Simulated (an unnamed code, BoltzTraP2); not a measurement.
# Band extrema and thermoelectric coefficients of CuCl

Aim: where do the bands of CuCl have their extrema, how heavy are electrons and holes, and what Seebeck coefficient follows?

Method: DFT PBEsol, scalar-relativistic, plane waves, PAW, in the unnamed code.

Most raw output is cut from this account.

### Step 1. The starting structure

Symmetry: P6_3mc, No. 186, hexagonal system. The conventional cell has a = 3.910 Å, b = 3.910 Å, c = 6.420 Å, α = 90.00°, β = 90.00°, γ = 120.00°. Cu has 4 Cl at 2.38 to 2.47 Å nearest. Cl has 4 Cu at 2.38 to 2.47 Å nearest. Farther neighbours and most contacts between anions are not listed.

Structure file:

```cif
data_structure
_symmetry_space_group_name_H-M 'P 1'
_symmetry_Int_Tables_number 1
_cell_length_a 3.9100
_cell_length_b 3.9100
_cell_length_c 6.4200
_cell_angle_alpha 90.000
_cell_angle_beta 90.000
_cell_angle_gamma 120.000
_cell_volume 85.00
loop_
_atom_site_label
_atom_site_type_symbol
_atom_site_fract_x
_atom_site_fract_y
_atom_site_fract_z
_atom_site_occupancy
Cu1 Cu 0.33333 0.66667 0.00000 1
Cu2 Cu 0.66667 0.33333 0.50000 1
Cl3 Cl 0.33333 0.66667 0.38500 1
Cl4 Cl 0.66667 0.33333 0.88500 1
```

### Step 2. A first look on a coarse mesh

A cheap first run: it tells metal from semiconductor and sets the mesh and the occupations of what follows.

Contents of input.yaml:

```yaml
crystal:
  lattice:
    - [3.91, 0.0, 0.0]
    - [-1.955, 3.386159, 0.0]
    - [0.0, 0.0, 6.42]
  atoms:
    - { symbol: Cu, position: [0.333333, 0.666667, 0.0] }
    - { symbol: Cu, position: [0.666667, 0.333333, 0.5] }
    - { symbol: Cl, position: [0.333333, 0.666667, 0.385] }
    - { symbol: Cl, position: [0.666667, 0.333333, 0.885] }
kpoints:
  mp_grid: { grid: [6, 6, 4] }
hamiltonian:
  xc: pbesol
scf:
  occupations: { method: gaussian, width: 0.1 }
output:
  forces: true
  stress: true
  eigenvalues: true
```

On the command line:

```sh
$ dft run input.yaml --threads 2 --pin off --max-ram 5120MiB --backend cpu --events-out ev --progress --plain --runs-dir out
```

It took 1.7 s on 2 threads of Intel Xeon 6975P-C (Granite Rapids), shared host; peak memory 0.41 GiB.

This step gave:

```yaml
free_energy: -15300.3855 eV
pressure: -5.907 GPa
energy_per_atom: -3825.0964 eV
volume_per_atom: 21.25 Å³
vbm_k: 0, 0, 0
cbm_k: 0, 0, 0
gap_on_the_ground_state_mesh: 0.3352 eV
direct_gap_on_the_ground_state_mesh: 0.3352 eV
```

The cell starts stretched (-5.9 GPa), and the mesh shows a gap of 0.34 eV.

### Step 3. Relaxing the structure

Gaps and masses hang on the geometry, which is therefore relaxed at this level first.

input.yaml, the sections that differ from step 2:

```yaml
kpoints:
  mp_grid: { grid: [12, 12, 6] }
scf:
  occupations: { method: gaussian, width: 0.02 }
output:
  forces: true
  stress: true
  eigenvalues: true
  write_density: true
  write_potential: true
  elf: true
  volumetric_format: npy
relax:
  adjacent_minimum: "off"
  f_tol: 0.005
  max_steps: 80
  cell: { stress_tol: 0.05 }
# crystal, hamiltonian: as in step 2
```

Wall time 29 s (2 threads); peak memory 0.52 GiB.

Step by step:

| step | energy less that of the first step (eV) | largest force component (eV/Å) | pressure (GPa) | volume (Å³) |
| --- | --- | --- | --- | --- |
| 1 | 0.0000 | 0.0252 | -5.91 | 85.00 |
| 2 | -0.1573 | 0.0689 | -3.85 | 79.99 |
| 3 | -0.2242 | 0.0209 | 2.16 | 71.77 |
| 4 | -0.2455 | 0.0027 | -0.13 | 74.16 |
| 5 | -0.2458 | 0.0023 | -0.02 | 73.99 |
| 6* | -0.2419 | 0.0024 | -0.01 | 73.99 |

Relaxation steps marked * repeat the geometry before them on a plane-wave basis chosen anew for their cell, so energy and pressure can jump there.

The run keeps the 12 symmetry operations that it works with, so distortions that break them were not tested.

| conventional cell, symmetrised | before | after | change |
| --- | --- | --- | --- |
| a (Å) | 3.910 | 3.719 | -4.9 % |
| b (Å) | 3.910 | 3.719 | -4.9 % |
| c (Å) | 6.420 | 6.179 | -3.8 % |
| volume (Å³/atom) | 21.25 | 18.50 | -12.9 % |

The atoms that moved most (Å, as changes of fractional coordinates times the final cell):

| atom | dx | dy | dz | length |
| --- | --- | --- | --- | --- |
| Cl4 | 0.000 | 0.000 | -0.052 | 0.052 |
| Cu1 | 0.000 | 0.000 | 0.052 | 0.052 |
| Cu2 | 0.000 | 0.000 | 0.052 | 0.052 |
| Cl3 | 0.000 | 0.000 | -0.052 | 0.052 |

Final coordinates:

```xyz
4
Lattice="3.7186 0.0000 0.0000 -1.8593 3.2204 0.0000 0.0000 0.0000 6.1789" Properties=species:S:1:pos:R:3 pbc="T T T"
Cu    0.0000    2.1469    0.0522
Cu    1.8593    1.0735    3.1416
Cl    0.0000    2.1469    2.3267
Cl    1.8593    1.0735    5.4161
```

This step gave:

* free energy: -15300.6286 eV
* pressure: -0.009611 GPa
* energy per atom: -3825.1572 eV
* volume per atom: 18.50 Å³
* gap on the ground-state mesh: 0.5949 eV
* direct gap on the ground-state mesh: 0.5949 eV

Electrostatic potential energy in the ac plane at fractional y = 0.333, with atoms of Cu and Cl within 0.2 Å of it. With pseudopotentials it is smooth inside the atoms' cores, unlike the true potential.

Values in eV, 23 rows by 14 columns, each cell a mean:
```
  8   8   7   7   8   7   2 -11 -29 -36 -33 -19  -2   6
  9   9   9   9   9   7  -4 -25 -41 -44 -43 -33 -11   4
  9  10  10  10   9   7  -7 -30 -44 -45 -45 -37 -15   3
 10  11  11  11  10   8  -3 -24 -40 -44 -43 -32 -10   5
 11  11  12  12  11   9   3 -10 -26 -33 -31 -17  -1   8
 11  12  12  12  12  11   8   3  -5  -9  -7   0   6  10
 12  12  12  12  12  11  10   8   5   4   4   7   9  10
 11  12  12  12  12  11   9   6   1  -2  -1   4   8  10
 11  12  12  12  11   9   5  -4 -18 -25 -22  -9   3   8
 10  11  11  11  10   8  -1 -20 -38 -43 -41 -28  -8   5
  9  10  11  11  10   7  -7 -29 -43 -44 -44 -37 -15   3
  9   9  10   9   9   6  -6 -29 -43 -44 -44 -36 -15   3
  8   8   8   8   8   7  -1 -18 -35 -41 -39 -25  -6   5
  8   8   7   7   8   8   5  -3 -15 -22 -19  -8   3   8
  9   8   7   7   8   9   9   7   4   1   2   6   8   9
 10   9   8   8   9  10  10  10   9   9   9  10  10  11
 11  10  10  10  10  11  11  11  11  11  11  11  11  11
 11  11  11  11  11  12  12  12  12  12  12  12  12  12
 11  11  11  11  11  11  12  12  12  12  12  12  12  12
 11  10  10  10  11  11  11  12  12  12  12  12  12  11
 10   9   8   9   9  10  11  11  11  10  10  11  11  11
  9   8   7   7   8   9  10   9   7   6   6   8   9  10
  8   7   6   6   8   9   7   4  -4  -9  -6   1   7   9
```
Columns run along a (3.7 Å; values clipped at the 3rd and 97th percentile), rows up along c (6.2 Å). Atoms in or near the plane, at fractional coordinates: Cu at (0.67, 0.51), Cl at (0.67, 0.88).

ELF in the ac plane at fractional y = 0.333, with atoms of Cu and Cl within 0.2 Å of it. It is the smooth field of the valence electrons, not physical close to the nuclei.

Values, 23 rows by 14 columns, each cell a mean:
```
0.22 0.13 0.13 0.13 0.17 0.41 0.74 0.84 0.82 0.77 0.79 0.85 0.81 0.59
0.31 0.14 0.12 0.13 0.23 0.54 0.81 0.84 0.70 0.52 0.61 0.81 0.85 0.71
0.39 0.16 0.11 0.13 0.28 0.62 0.83 0.82 0.58 0.31 0.44 0.77 0.85 0.76
0.39 0.15 0.08 0.11 0.28 0.61 0.81 0.83 0.71 0.56 0.64 0.80 0.83 0.74
0.32 0.11 0.05 0.08 0.23 0.53 0.76 0.83 0.84 0.82 0.83 0.84 0.80 0.66
0.20 0.07 0.03 0.05 0.14 0.35 0.60 0.75 0.82 0.85 0.84 0.78 0.67 0.47
0.10 0.04 0.02 0.03 0.07 0.16 0.29 0.39 0.45 0.47 0.46 0.42 0.33 0.22
0.08 0.04 0.03 0.03 0.06 0.11 0.15 0.15 0.16 0.16 0.16 0.16 0.15 0.13
0.10 0.07 0.06 0.06 0.09 0.12 0.14 0.16 0.19 0.22 0.20 0.17 0.15 0.13
0.13 0.13 0.14 0.14 0.13 0.14 0.17 0.22 0.38 0.52 0.46 0.27 0.18 0.15
0.16 0.23 0.29 0.26 0.19 0.14 0.17 0.27 0.59 0.83 0.73 0.37 0.20 0.14
0.23 0.40 0.49 0.45 0.31 0.17 0.16 0.26 0.58 0.81 0.71 0.35 0.19 0.14
0.35 0.56 0.65 0.60 0.45 0.23 0.14 0.19 0.34 0.46 0.40 0.24 0.15 0.15
0.46 0.64 0.70 0.67 0.54 0.31 0.15 0.15 0.21 0.24 0.22 0.17 0.13 0.19
0.51 0.65 0.70 0.67 0.57 0.37 0.18 0.14 0.16 0.18 0.17 0.14 0.14 0.25
0.46 0.59 0.64 0.61 0.52 0.34 0.18 0.13 0.13 0.15 0.14 0.12 0.14 0.24
0.34 0.46 0.51 0.49 0.39 0.25 0.13 0.09 0.08 0.09 0.09 0.08 0.10 0.17
0.17 0.24 0.28 0.26 0.21 0.13 0.07 0.04 0.03 0.03 0.03 0.03 0.05 0.09
0.10 0.13 0.15 0.14 0.11 0.07 0.04 0.03 0.03 0.03 0.03 0.03 0.04 0.06
0.10 0.12 0.14 0.13 0.11 0.08 0.06 0.06 0.08 0.09 0.09 0.07 0.06 0.07
0.12 0.15 0.16 0.15 0.13 0.12 0.15 0.24 0.35 0.40 0.38 0.29 0.18 0.12
0.14 0.15 0.17 0.16 0.14 0.17 0.32 0.52 0.65 0.69 0.68 0.59 0.40 0.22
0.15 0.14 0.15 0.15 0.14 0.25 0.54 0.74 0.81 0.82 0.82 0.78 0.64 0.36
```
Columns run along a (3.7 Å), rows up along c (6.2 Å). Atoms in or near the plane, at fractional coordinates: Cu at (0.67, 0.51), Cl at (0.67, 0.88).

Valence density in the ac plane at fractional y = 0.333, with atoms of Cu and Cl within 0.2 Å of it. It is the smooth field of the valence electrons, not physical close to the nuclei.

Ten steps, logarithmic in the rise over the least value, from '0' (0 e/Å³) to '9' (48 e/Å³), each cell a mean:
```
00000112333221
00000123322321
00000123201321
00000122322321
00000012333211
00000011222110
00000001111100
00000000111100
00000001343210
00000013677420
00000025899631
00000024899631
00110013676421
01111011343210
01110000111000
00000000000000
00000000000000
00000000000000
00000000000000
00000000000000
00000000000000
00000000111000
00000011222110
```
Columns run along a (3.7 Å), rows up along c (6.2 Å). Atoms in or near the plane, at fractional coordinates: Cu at (0.67, 0.51), Cl at (0.67, 0.88).

### Step 4. Relaxing the structure

This relaxation starts from the cell in which the run before ended, with a plane-wave basis chosen for that cell.

input.yaml, the sections that differ from step 3:

```yaml
crystal:
  lattice:
    - [3.7186026652, 0.0, 0.0]
    - [-1.8593013326, 3.2204043746, 0.0]
    - [0.0, 0.0, 6.1788920098]
  atoms:
    - { symbol: Cu, position: [0.3333333333, 0.6666666667, 0.0084485705] }
    - { symbol: Cu, position: [0.6666666667, 0.3333333333, 0.5084485705] }
    - { symbol: Cl, position: [0.3333333333, 0.6666666667, 0.3765514295] }
    - { symbol: Cl, position: [0.6666666667, 0.3333333333, 0.8765514295] }
# kpoints, hamiltonian, scf, output, relax: as in step 3
```

It took 8.8 s on 2 threads; peak memory 0.5 GiB.

Little changed from the start: no atom moved by 0.005 Å and no cell edge by 0.1 %.

This step gave:

| Property | Result |
| --- | --- |
| pressure | -0.009628 GPa |

### Step 5. Tight relaxation

The runs that follow take small differences, which need a base closer to rest than an ordinary relaxation gives.

input.yaml, the sections that differ from step 4:

```yaml
scf:
  occupations: { method: fixed }
output:
  forces: true
  stress: true
  eigenvalues: true
relax:
  adjacent_minimum: "off"
  f_tol: 0.001
  max_steps: 60
  cell: { stress_tol: 0.01 }
# crystal, kpoints, hamiltonian: as in step 4
```

It took 22 s on 2 threads; peak memory 0.49 GiB; 44 s of CPU time.

Little changed from the start: no atom moved by 0.005 Å and no cell edge by 0.1 %.

Numbers from this step:

```yaml
free_energy: -15300.6287 eV
pressure: -6.24e-5 GPa
volume_per_atom: 18.49 Å³
gap_on_the_ground_state_mesh: 0.5966 eV
direct_gap_on_the_ground_state_mesh: 0.5966 eV
```

### Step 6. Band mesh and path

Transport needs the bands over the whole zone. They are solved at fixed density on 18×18×10 points, with empty bands.

Contents of input.yaml:

```yaml
crystal:
  lattice:
    - [3.7164885804, 0.0, 0.0]
    - [-1.8582442902, 3.2185735235, 0.0]
    - [0.0, 0.0, 6.1842805931]
  atoms:
    - { symbol: Cu, position: [0.3333333333, 0.6666666667, 0.0087431436] }
    - { symbol: Cu, position: [0.6666666667, 0.3333333333, 0.5087431436] }
    - { symbol: Cl, position: [0.3333333333, 0.6666666667, 0.3762568564] }
    - { symbol: Cl, position: [0.6666666667, 0.3333333333, 0.8762568564] }
kpoints:
  mp_grid: { grid: [12, 12, 6] }
  band_path:
    path:
      - [[0.0, 0.0, 0.0], [0.5, 0.0, 0.0], [0.33333333, 0.33333333, 0.0], [0.0, 0.0, 0.0], [0.0, 0.0, 0.5], [0.5, 0.0, 0.5], [0.33333333, 0.33333333, 0.5], [0.0, 0.0, 0.5]]
      - [[0.5, 0.0, 0.5], [0.5, 0.0, 0.0]]
      - [[0.33333333, 0.33333333, 0.5], [0.33333333, 0.33333333, 0.0]]
    npoints: 8
hamiltonian:
  xc: pbesol
scf:
  occupations: { method: gaussian, width: 0.01 }
  n_extra_bands: 10
output:
  eigenvalues: true
  boltztrap: { nscf_kmesh: [18, 18, 10] }
checkpoint:
  read: start.run
  write: ck
  compress: false
  write_wavefunctions: false
  write_every: 100000
```

Elapsed: 12 s, on 2 threads; peak memory 0.57 GiB.

Electronic bands along the path, in eV, zero at the Fermi level of the run; v1 is the highest filled band, c1 the lowest empty one:

| point | v4 | v3 | v2 | v1 | c1 | c2 | c3 | c4 |
| --- | --- | --- | --- | --- | --- | --- | --- | --- |
| Γ | -0.99 | -0.36 | -0.30 | -0.30 | 0.30 | 2.59 | 6.25 | 6.36 |
| halfway | -1.32 | -1.03 | -0.66 | -0.56 | 2.03 | 3.85 | 4.84 | 5.94 |
| M | -1.66 | -1.61 | -1.06 | -0.89 | 3.18 | 3.67 | 4.28 | 5.73 |
| halfway | -1.59 | -1.49 | -1.24 | -0.98 | 3.75 | 4.16 | 4.47 | 5.73 |
| K | -1.54 | -1.39 | -1.32 | -1.32 | 3.79 | 4.73 | 4.73 | 6.30 |
| halfway | -1.48 | -1.16 | -0.72 | -0.67 | 2.51 | 4.30 | 5.09 | 5.11 |
| Γ | -0.99 | -0.36 | -0.30 | -0.30 | 0.30 | 2.59 | 6.25 | 6.36 |
| halfway | -0.91 | -0.79 | -0.41 | -0.41 | 1.06 | 2.52 | 5.84 | 6.19 |
| A | -0.68 | -0.68 | -0.68 | -0.68 | 2.08 | 2.08 | 5.56 | 5.56 |
| halfway | -1.19 | -1.19 | -0.95 | -0.95 | 3.11 | 3.11 | 5.01 | 5.01 |
| L | -1.34 | -1.34 | -1.27 | -1.27 | 2.94 | 2.94 | 5.09 | 5.09 |
| halfway | -1.51 | -1.51 | -1.22 | -1.22 | 3.53 | 3.53 | 5.37 | 5.37 |
| H | -1.63 | -1.63 | -1.24 | -1.24 | 4.15 | 4.15 | 5.21 | 5.21 |
| halfway | -1.30 | -1.30 | -1.02 | -1.02 | 3.44 | 3.44 | 5.04 | 5.04 |
| A | -0.68 | -0.68 | -0.68 | -0.68 | 2.08 | 2.08 | 5.56 | 5.56 |
| jump to L | -1.34 | -1.34 | -1.27 | -1.27 | 2.94 | 2.94 | 5.09 | 5.09 |
| halfway | -1.57 | -1.53 | -1.11 | -1.01 | 2.78 | 3.56 | 4.97 | 5.11 |
| M | -1.66 | -1.61 | -1.06 | -0.89 | 3.18 | 3.67 | 4.28 | 5.73 |
| jump to H | -1.63 | -1.63 | -1.24 | -1.24 | 4.15 | 4.15 | 5.21 | 5.21 |
| halfway | -1.60 | -1.47 | -1.28 | -1.28 | 4.22 | 4.46 | 4.46 | 6.05 |
| K | -1.54 | -1.39 | -1.32 | -1.32 | 3.79 | 4.73 | 4.73 | 6.30 |

The path shows a direct gap of 0.60 eV (valence top at Γ, conduction bottom at Γ).

### Step 7. Curvature at the band edges

Central differences along 13 directions give the curvature at each extremum. Two step lengths are used, which the caption names.

input.yaml, the sections that differ from step 6:

```yaml
kpoints:
  mp_grid: { grid: [12, 12, 6] }
output:
  eigenvalues: true
  eigenstates:
    kpoints:
      - [0.0, 0.0, 0.0]
      - [0.00473198, -0.00236599, 0.0]
      - [0.0, 0.004098015, 0.0]
      - [0.0, 0.0, 0.007874071]
      - [0.003346015, 0.001224727, 0.0]
      - [0.003346015, -0.004570742, 0.0]
      - [0.003346015, -0.001673008, 0.005567809]
      - [0.003346015, -0.001673008, -0.005567809]
      [... 98 more points cut here ...]
# crystal, hamiltonian, scf, checkpoint: as in step 6
```

The job ended after 7.6 s (2 threads; peak memory 0.47 GiB; 15 s of CPU time).

Numbers from this step:

- gap: 0.5966 eV
- least direct gap at the extrema: 0.5966 eV

Principal masses from central differences at 0.008 and 0.03 1/Å; none where several bands meet, where no mass tensor could be fitted or where the gap at the point is too small for a parabola. Band extrema:

| band | point | k1 | k2 | k3 | valleys in the zone | degeneracy | E - E_VBM (eV) | direct gap there (eV) | m1 (m_e) | m2 (m_e) | m3 (m_e) | DOS mass of one valley (m_e) | conductivity mass (m_e) | non-parabolicity (1/eV) |
| --- | --- | --- | --- | --- | --- | --- | --- | --- | --- | --- | --- | --- | --- | --- |
| conduction | Γ | 0 | 0 | 0 | 1 | 1 | 0.5966 | 0.5966 | 0.19 | 0.22 | 0.22 | 0.209 | 0.209 | - |
| valence | Γ | 0 | 0 | 0 | 1 | 2 | 0 | 0.5966 | - | - | - | - | - | - |

Cartesian directions of the cell. Directional masses, by row:

| band | point | branch from the edge | offset from the edge (eV) | m along 100 (m_e) | m along 010 (m_e) | m along 001 (m_e) | m along 110 (m_e) | m along 101 (m_e) | m along 011 (m_e) | m along 111 (m_e) |
| --- | --- | --- | --- | --- | --- | --- | --- | --- | --- | --- |
| conduction | Γ | 1 | 0 | 0.22 | 0.22 | 0.19 | 0.219 | 0.204 | 0.204 | 0.209 |
| valence | Γ | 1 | 0 | 3.16 | 3.17 | 1.99 | 3.17 | 2.44 | 2.44 | 2.65 |
| valence | Γ | 2 | 0 | 0.328 | 0.328 | 1.99 | 0.328 | 0.565 | 0.565 | 0.455 |
| valence | Γ | 3 | 0.0628 | 3.59 | 3.59 | 0.27 | 3.59 | 0.5 | 0.5 | 0.683 |

The band alignment (eV, zero at the valence-band maximum):

|  | energy (eV) |
| --- | --- |
| conduction Γ | 0.60 |
| valence Γ | 0.00 |
| valence Γ | 0.00 |
| valence Γ | -0.06 |

The refined gap is 0.597 eV, within a few meV of the value on the ground-state mesh.

(Continued in part 2 of 2.)

[Launcher and loader lines and one remark on files are left out of these logs.]

[Logs are printed without paths, hosts, clocks, repeated set-up lines and the standing remarks that a program may print on its own settings, such as how far it seeks lower states.]

[Hosts, paths, dates, database ids (printed as entryN), source tags and the programs' standing remarks are cut or masked in the printed files.]
